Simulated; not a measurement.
# Cs2MnCl4: checking a spin model with pencil and paper

Given the computed couplings of Cs2MnCl4, work out by hand what they imply, and check the program's own numbers.

Program: an electronic-structure code. Level of theory: PBE with U = 4 eV on Mn d; plane-wave spin-polarised DFT, collinear, PAW, exchange couplings from one run's states; PAW set soft_1. Results are calculated unless marked as measured.

In doubt: couplings from runs with rigid moments are approximate, which bears on exchange couplings and what follows from them.

## (1) The structure

The structure is tetragonal, space group I4/mmm (No. 139). Conventional cell: a = 5.140 Å, b = 5.140 Å, c = 16.991 Å, α = 90.00°, β = 90.00°, γ = 90.00°. Cs has 9 Cl at 3.54 to 3.64 Å nearest. Nearest to Mn lie 6 Cl at 2.52 to 2.57 Å. Cl has 1 Mn at 2.52 Å and 5 Cs at 3.54 to 3.64 Å nearest. Nearest to Cl lie 2 Mn at 2.57 Å and 4 Cs at 3.54 Å. Farther neighbours and most contacts between anions are not listed.

## (2) The couplings

Contents of input.yaml:

```yaml
crystal:
  lattice:
    - [-2.570092195, 2.570092195, 8.49526363]
    - [2.570092195, -2.570092195, 8.49526363]
    - [5.14018439, 5.14018439, -16.99052726]
  atoms:
    - { symbol: Cs, position: [0.35680237, 0.35680237, 0.0] }
    - { symbol: Cs, position: [0.35680237, 0.35680237, 0.5] }
    - { symbol: Cs, position: [0.64319763, 0.64319763, 0.0] }
    - { symbol: Cs, position: [0.64319763, 0.64319763, 0.5] }
    - { symbol: Mn, position: [0.0, 0.0, 0.0], spin: 4.5 }
    - { symbol: Mn, position: [0.0, 0.0, 0.5], spin: -4.5 }
    - { symbol: Cl, position: [0.14851581, 0.14851581, 0.0] }
    - { symbol: Cl, position: [0.14851581, 0.14851581, 0.5] }
    - { symbol: Cl, position: [0.85148419, 0.85148419, 0.0] }
    - { symbol: Cl, position: [0.85148419, 0.85148419, 0.5] }
    - { symbol: Cl, position: [0.5, 0.0, 0.25] }
    - { symbol: Cl, position: [0.5, 0.0, 0.75] }
    - { symbol: Cl, position: [0.0, 0.5, 0.25] }
    - { symbol: Cl, position: [0.0, 0.5, 0.75] }
magnetization:
  spin_polarized: true
kpoints:
  mp_grid: { grid: [6, 6, 3] }
  band_path:
    path:
      - [0.0, 0.0, 0.0]
      - [-0.5, -0.5, 1.0]
      - [-0.2957629159, -0.7042370841, 1.0]
      - [0.2957629159, -0.2957629159, 0.0]
      - [0.0, 0.0, 0.0]
      - [0.0, 0.0, -0.5]
      - [0.2957629159, -0.2957629159, -0.5]
    npoints: 11
hamiltonian:
  xc: pbe
  hubbard:
    sites: [{ species: Mn, l: d, u_eff: 4.0, starting_ns: occupation_matrices }]
    projectors: ortho-atomic
  pseudopotentials: { kind: paw, paw: { folder: soft_1 } }
scf:
  occupations: { method: fermi_dirac, width: 0.05 }
  lower_state_search: "off"
output:
  write_bands: true
  eigenstates:
    nscf_kmesh: { grid: [10, 10, 5] }
    top_band: c122
    exchange_couplings: { magnetic: [{ species: Mn }] }
checkpoint:
  read: ground.run
```

Started as:

```bash
dft run input.yaml --threads 8 --pin off --max-ram 15360MiB --backend cpu --events-out ev --progress --plain --runs-dir out
```

Numbers of over 12 decimals in the logs are rounded to 6 here.

Output:

```text
[...]
k-point 0 ↑: bands = [... 57 lower, 2.3888, 2.4105, 2.4145, 2.6567, 7.1789, 7.6959, 7.7797, 7.8065, ... 15 higher]
  k-point 1 ↑: bands = [... 57 lower, 2.3228, 2.3457, 2.5938, 2.7782, 7.7009, 7.7488, 7.8109, 7.8547, ... 15 higher]
  k-point 2 ↑: bands = [... 57 lower, 2.3162, 2.3776, 2.4242, 2.7643, 7.5398, 7.7348, 7.7733, 7.8095, ... 15 higher]
  k-point 25 ↓: bands = [... 57 lower, 2.2598, 2.3575, 2.5941, 2.8610, 7.7075, 7.7854, 7.8528, 7.9217, ... 15 higher]
Occupation matrices written to <dir>
[key lines of the parts left out:]
SCF converged after 3 iterations
Magnetization: 0.0000 μB (61.0000 up, 61.0000 down)
Free energy (F): -39139.112253 eV
Fermi energy:    5.112897 eV
```

Elapsed: 4.7 min, on 8 threads of Arm Neoverse V2, shared host; peak memory 8.6 GiB.

No rotation is typed; constrained moments failed or did not fit here, and the run fell back to rigid ones.

This run about the antiferromagnetic state, at rigid moments, gave the couplings below. The convention is E = −Σ J_ij e_i·e_j over ordered pairs of unit vectors, so every pair counts twice and J > 0 favours parallel moments. The Mn atoms that carry the moments see the same couplings, so one of them stands for all; s is +1 for neighbours whose moment is parallel in this state and −1 for opposed ones.

```tsv
distance (Å)	neighbours z	s	J (meV)
5.14	4	-1	-2.89
7.27	4	+1	-0.101
```

Shells beyond 7.27 Å are left out: from this cut on the running sum stays, over the next shells, within 2.5 % of the sum out to 11.5 Å, so closeness to the program's value is partly built in; the exercise shows the formula.

## (3) The molecular field

Replace the neighbours of one spin by their thermal mean, ⟨e_j⟩ = s_j m ẑ. Since each pair enters the energy twice, the spin feels E = −h e_z with h = 2 J₀ m and J₀ = Σ z s J. A classical unit vector in this field has m = L(h/k_BT), and the Langevin function starts as L(x) ≈ x/3. A solution with m ≠ 0 first appears where 2 J₀/(3 k_BT) = 1.

| distance (Å) | z × s × J | term (meV) | running J₀ (meV) | 2 J₀/3k_B (K) |
| --- | --- | --- | --- | --- |
| 5.14 | 4 × (-1) × (-2.89) | 11.6 | 11.6 | 89.4 |
| 7.27 | 4 × (+1) × (-0.101) | -0.404 | 11.2 | 86.3 |

With k_B = 0.08617 meV/K: T = 2 × 11.16 / (3 × 0.08617) = 86.3 K. The program, summing all shells, gives 86.7 K.

## (4) A check against total energies

The energy of a collinear order is −Σ z s J a spin, with the signs s of that order. Summed by program over every pair out to 11.5 Å, against the free energies of self-consistent runs at a smearing of 0.05 eV (meV a magnetic atom, above «antiferro q=(0,0,1/2) +−»; q in fractions of the reciprocal vectors of the smallest cell):

| typed order | from the couplings | self-consistent | largest moment (μB) |
| --- | --- | --- | --- |
| antiferro q=(0,1/2,0) +− | 10.8 | 9.02 | 4.48 |
| ferro + | 23.2 | 19.9 | 4.49 |

## (5) What came out

| Item | Value |
| --- | --- |
| J₀ from the table | 11.2 meV |
| mean-field temperature by hand | 86.3 K |
| mean-field temperature of the program | 86.7 K |

In words: The table gives J₀ = 11.2 meV and a mean-field temperature of 86.3 K, 0.50 % from the program's value. Summed by distance, the neighbours at 5.14 Å support the order most, with 11.6 meV. The couplings miss the energies of the other orders by up to 19 %; leaving out the last 1 Å of pairs moves the sums by up to 0.0134 meV. Couplings as large as those listed do not join the spins in all three directions, so the real order hangs on weaker ones, and an isotropic model of layers or chains alone would not order above 0 K. Mean field leaves out fluctuations and overshoots; the program gave no Tyablikov temperature for this state.

To bear in mind: This exercise is set only for crystals whose listed pairs give the program's mean-field value within 4 %, so that agreement is no test of the method. Temperatures are for classical spins of fixed length. Couplings at rigid moments can miss size and sign. Leaving out the upper third of the empty bands moves the rigid couplings of this run by 16 % of the largest, so the sums are far from converged. The cell is a computed entry of a database, at its computed volume; whether it is the phase that this substance takes at low temperature was not checked, so the results belong to this structure alone. Left out of this account: 1 Monte Carlo run that failed a check (kept pairs that miss the full mean field or do not join the spins in all directions, a cold end out of equilibrium, or a doubtful anisotropy). The program's own search for lower states was off in the run that this rests on.

[Logs and program files are shortened in this print: banners, set-up blocks, solver, clock and traceback lines can be left out without a mark of their own.]

[Logs are printed without paths, hosts, clocks, repeated set-up lines and the standing remarks that a program may print on its own settings, such as how far it seeks lower states.]

[Hosts, paths, dates, database ids (printed as entryN), source tags and the programs' standing remarks are cut or masked in the printed files.]

[Where a cell is said to come from a database of computed structures, the database is the Materials Project.]
